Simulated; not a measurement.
# LiBH4 (P6_3mc): a band-gap study from PBE to G0W0 at the band limit, part 3 of 3

The study climbs from cheap functionals to G0W0 on LiBH4 (P6_3mc) and then asks what each convergence step is worth.

Density functionals, hybrids, G0W0, plane waves, PAW. Known limits of the many-body steps: not at the basis limit; coarse k mesh.

So far. Step 10 (G0W0, 6×6×2 mesh, 473 empty bands, screening to 150 eV): Against the run with 6×6×2 mesh, 167 empty bands, screening to 75 eV, the gap moves by +0.24 eV.

In doubt: masses and optical values from hybrid runs of this build are listed as unsure (step 11), which bears on the screening that GW takes from such a start.

**11. G0W0@HSE06, 6×6×2 mesh, 473 empty bands, screening to 150 eV**

One-shot GW remembers its start. Another functional's orbitals and levels show by how much.

This step: G0W0 on HSE06, plane waves, PAW.

File input.yaml:

```yaml
crystal:
  lattice:
    - [4.2027826574, 0.0, 0.0]
    - [-2.1013913287, 3.6397165479, 0.0]
    - [0.0, 0.0, 7.42011763]
  atoms:
    - { symbol: Li, position: [0.33333333, 0.66666667, 0.11395377] }
    - { symbol: Li, position: [0.66666667, 0.33333333, 0.61395377] }
    - { symbol: B, position: [0.33333333, 0.66666667, 0.53559728] }
    - { symbol: B, position: [0.66666667, 0.33333333, 0.03559728] }
    - { symbol: H, position: [0.33333333, 0.66666667, 0.3712784] }
    - { symbol: H, position: [0.66666667, 0.33333333, 0.8712784] }
    - { symbol: H, position: [0.17516141, 0.35032282, 0.59138218] }
    - { symbol: H, position: [0.64967718, 0.82483859, 0.59138218] }
    - { symbol: H, position: [0.17516141, 0.82483859, 0.59138218] }
    - { symbol: H, position: [0.82483859, 0.64967718, 0.09138218] }
    - { symbol: H, position: [0.35032282, 0.17516141, 0.09138218] }
    - { symbol: H, position: [0.82483859, 0.17516141, 0.09138218] }
kpoints:
  mp_grid: { grid: [6, 6, 2] }
hamiltonian:
  xc: hse06
scf:
  occupations: { method: fixed }
gw:
  n_empty_bands: 473
  ecut_chi: 150.0
  qp_bands: [v4, c4]
  qp_kpoints: band_edges
  screening: { model: contour_deformation }
```

Started as:

```console
$ dft run input.yaml --threads 3 --pin off --max-ram 64512MiB --backend cuda --events-out ev --progress --plain --runs-dir out --devices 1 --max-vram 24GiB  # rebuilt from the run's record
```

Numbers of over 12 decimals in the logs are rounded to 6 here.

Output:

```text
GPUs: using 1 of 1 available (devices: 1).
[...]
GPU FFT provider: cuFFT
GPU libraries: cuBLAS 13.8.2, cuFFT 12.4.0, cuSOLVER 12.3.4
Crystal: 12 atoms, lattice volume = 113.505 Å³
Basis set: ecut = 420 eV, 2191 PW (Γ)
Bands: 22, of which v1, the nominal top of the filled ones, is band 10 counted from 1 (9 counted from 0)
Symmetry: 12 space group operations
[...]
k-points: 14 of 72
[...]
0    13      5.8610    -3.5910    -3.1535    -7.6510  0.8680     6.7727     6.7675  root
     0    14      5.9352    -3.5968    -3.1290    -7.7036  0.8686     6.9190     6.9129  root
[...]
13    11      5.2249    -2.6729    -2.8991    -6.2491  0.8749     5.9049     5.9020  root
    13    12      5.2249    -2.6729    -2.8991    -6.2491  0.8749     5.9049     5.9020  root
    13    13      6.0591    -2.9494    -3.0349    -6.6805  0.8696     6.7584     6.7552  root
    13    14      6.0591    -2.9494    -3.0349    -6.6805  0.8696     6.7584     6.7552  root
[key lines of the parts left out:]
Free energy (F): -852.621891 eV
Fermi energy:    -3.843957 eV
```

Elapsed: 43 s, on 1 × NVIDIA H100 80GB HBM3 (shared by 3 runs) with 3 threads of AMD EPYC 7R13 (Zen 3), shared host; peak memory 2.1 GiB; 53 s of CPU time.

Numbers from this step:

```
bands summed                                 : 483
RPA ε∞ on this mesh (eigenvalues)            : 1.974, 2.075, 2.075
plane waves in the screening matrix          : 489
G0W0 gap on the mesh                         : 10.32 eV
k of the valence top                         : 0, 0, 0
k of the conduction bottom                   : 0, -0.5, 0
starting gap on the mesh                     : 8.079 eV
least direct G0W0 gap on the computed points : 10.58 eV
```

Against the run with 6×6×2 mesh, 473 empty bands, screening to 150 eV on PBE, the gap moves by +0.58 eV, while the start moved by +1.25 eV.

**12. G0W0@PBE, 6×6×2 mesh, 473 empty bands, screening to 150 eV, plasmon pole**

A plasmon pole stands in for the full frequency dependence of the screening; this run shows what that costs in accuracy.

This step: G0W0 on PBE, plane waves, PAW.

input.yaml: that of step 11 with these lines changed.

```diff
@@ -21,3 +21,3 @@
 hamiltonian:
-  xc: hse06
+  xc: pbe
 scf:
@@ -29,2 +29,2 @@
   qp_kpoints: band_edges
-  screening: { model: contour_deformation }
+  screening: { model: godby_needs }
```

Output:

```text
GPUs: using 1 of 1 available (devices: 1).
[...]
GPU FFT provider: cuFFT
GPU libraries: cuBLAS 13.8.2, cuFFT 12.4.0, cuSOLVER 12.3.4
Crystal: 12 atoms, lattice volume = 113.505 Å³
Basis set: ecut = 420 eV, 2191 PW (Γ)
Bands: 22, of which v1, the nominal top of the filled ones, is band 10 counted from 1 (9 counted from 0)
Symmetry: 12 space group operations
[...]
k-points: 14 of 72
[...]
0    14      5.4454    -3.7017    -3.3333    -8.3007  0.8492     6.7218     6.7111  root
[...]
13    11      4.8545    -2.8191    -3.1077    -6.8184  0.8564     5.7515     5.7461  root
    13    12      4.8545    -2.8191    -3.1077    -6.8184  0.8564     5.7515     5.7461  root
    13    13      5.6554    -3.2069    -3.2783    -7.4501  0.8498     6.6273     6.6203  root
    13    14      5.6554    -3.2069    -3.2783    -7.4501  0.8498     6.6273     6.6203  root
[key lines of the parts left out:]
SCF converged after 6 iterations
Free energy (F): -851.888757 eV
Fermi energy:    -2.924752 eV
```

It took 39 s on 1 × NVIDIA H100 80GB HBM3 (shared by 3 runs) with 3 threads; peak memory 3.9 GiB.

Numbers from this step:

- bands summed: 483
- plasmon-pole fit frequency: 15.59 eV
- RPA ε∞ on this mesh (eigenvalues): 2.135, 2.267, 2.267
- plane waves in the screening matrix: 489
- G0W0 gap on the mesh: 9.689 eV
- k of the valence top: 0, 0, 0
- k of the conduction bottom: 0, -0.5, 0
- starting gap on the mesh: 6.831 eV
- least direct G0W0 gap on the computed points: 9.929 eV

Against the run with 6×6×2 mesh, 473 empty bands, screening to 150 eV, the gap moves by −0.05 eV.

**13. G0W0@LDA, 6×6×2 mesh, 473 empty bands, screening to 150 eV**

This step: G0W0 on LDA, plane waves, PAW.

input.yaml: that of step 12 with these lines changed.

```diff
@@ -21,3 +21,3 @@
 hamiltonian:
-  xc: pbe
+  xc: lda
 scf:
@@ -29,2 +29,2 @@
   qp_kpoints: band_edges
-  screening: { model: godby_needs }
+  screening: { model: contour_deformation }
```

Output:

```text
GPUs: using 1 of 1 available (devices: 1).
[...]
GPU FFT provider: cuFFT
GPU libraries: cuBLAS 13.8.2, cuFFT 12.4.0, cuSOLVER 12.3.4
Crystal: 12 atoms, lattice volume = 113.505 Å³
Basis set: ecut = 420 eV, 2191 PW (Γ)
Bands: 22, of which v1, the nominal top of the filled ones, is band 10 counted from 1 (9 counted from 0)
Symmetry: 12 space group operations
[...]
k-points: 14 of 72
[...]
0    14      5.0103    -3.7072    -3.5210    -8.6209  0.8408     6.4212     6.4029  root
[...]
13    11      4.3096    -2.8332    -3.2928    -7.2802  0.8471     5.4764     5.4639  root
    13    12      4.3096    -2.8332    -3.2928    -7.2802  0.8471     5.4764     5.4639  root
    13    13      5.1057    -3.1717    -3.4535    -7.8100  0.8405     6.3045     6.2906  root
    13    14      5.1057    -3.1717    -3.4535    -7.8100  0.8405     6.3045     6.2906  root
[key lines of the parts left out:]
SCF converged after 6 iterations
Free energy (F): -831.083074 eV
Fermi energy:    -3.016120 eV
```

Elapsed: 14 s, on 1 × NVIDIA H100 80GB HBM3 (shared by 3 runs) with 3 threads; peak memory 1.8 GiB.

This step gave:

- bands summed: 483
- RPA ε∞ on this mesh (eigenvalues): 2.251, 2.393, 2.393
- plane waves in the screening matrix: 489
- G0W0 gap on the mesh: 9.481 eV
- k of the valence top: 0, 0, 0
- k of the conduction bottom: 0, -0.5, 0
- starting gap on the mesh: 6.400 eV
- least direct G0W0 gap on the computed points: 9.708 eV

Against the run with 6×6×2 mesh, 473 empty bands, screening to 150 eV on HSE06, the gap moves by −0.84 eV, while the start moved by −1.68 eV.

**14. The ladder**

Times are wall times on 1 × NVIDIA H100 80GB HBM3 (shared by 3 runs) with 3 threads of AMD EPYC 7R13 (Zen 3), shared host, good to a factor of about two. G0W0 rows are gaps on the mesh, lowered by the amount that the mesh misses the start's edges, a rough step that assumes the same correction there.

```
                                   level  gap (eV)  least direct gap (eV)   time
                                     PBE      6.80                   6.93   10 s
                                     LDA      6.36                   6.54  4.7 s
                                  r2SCAN      7.23                   7.45  5.3 s
                                   HSE06      8.05                   8.26   25 s
                                    PBE0      8.80                   9.01   18 s
                                DDH-PBE0     10.17                  10.42   30 s
              G0W0@PBE (167 empty bands)      9.47                      -  7.7 s
              G0W0@PBE (473 empty bands)      9.71                      -   22 s
            G0W0@HSE06 (473 empty bands)     10.29                      -   43 s
G0W0@PBE (473 empty bands, plasmon pole)      9.66                      -   39 s
              G0W0@LDA (473 empty bands)      9.44                      -   14 s
```

**15. Adding up the best estimate**

```
                                                                   term      eV  running total (eV)
                                             G0W0 on the mesh, top rung   9.740               9.740
to the limit, by a line in one over the bands through the two top rungs  +0.138               9.878
                                                band edges off the mesh  −0.033               9.845
```

Changes that are not added in, each against a run with equal bands and cutoff:

```
                                 change     eV
                            start HSE06  +0.58
plasmon pole in place of full frequency  −0.05
                              start LDA  −0.26
```

**16. Outcome**

```json
{
 "PBE gap": "6.80 eV, indirect",
 "HSE06": "8.05 eV",
 "PBE0": "8.80 eV",
 "DDH-PBE0": "10.17 eV",
 "G0W0, top rung on the mesh": "9.74 eV",
 "best estimate, G0W0@PBE": "9.84 eV",
 "GW settings of the top rung": "6×6×2 mesh, 473 empty bands, screening to 150 eV",
 "known limits": "one-shot GW, static lattice; one k mesh, untested; coarse k mesh"
}
```

What this shows: The best estimate for G0W0@PBE is 9.84 eV, indirect by PBE, against 6.80 eV at the start. The limit rests on the two highest rungs, unchecked by another pair. The term for edges off the mesh assumes that the correction there equals that on the mesh, which is rough. Of the changes left open the largest, +0.58 eV, comes from starting at HSE06. Among the functionals DDH-PBE0 comes nearest: +0.32 eV from the estimate. The RPA ε∞ on the GW mesh averages 2.2 against 2.4 from perturbation theory, which takes a denser mesh of its own and holds the xc response as well. All runs took 3.8 min, 55 % of it in G0W0. The 6×6×2 mesh is coarse for this cell (its supercell is 15 Å along the shortest edge). The RPA ε∞ on it, from the PBE start, is 2.13 and 2.27; such meshes misread the long-range screening, most where the gap is narrow.

[Paths, hosts, dates, memory and timing lines, banners, echoed tables and standing remarks are left out of the program output.]

[Logs are printed without paths, hosts, clocks, repeated set-up lines and the standing remarks that a program may print on its own settings, such as how far it seeks lower states.]

[Runs of the session that timed out or met a known fault of the program may be left out.]

[Cells called generated may have been cut or substituted from an entry of the Crystallography Open Database or the Materials Project.]

[Hosts, paths, dates, database ids (printed as entryN), source tags and the programs' standing remarks are cut or masked in the printed files.]
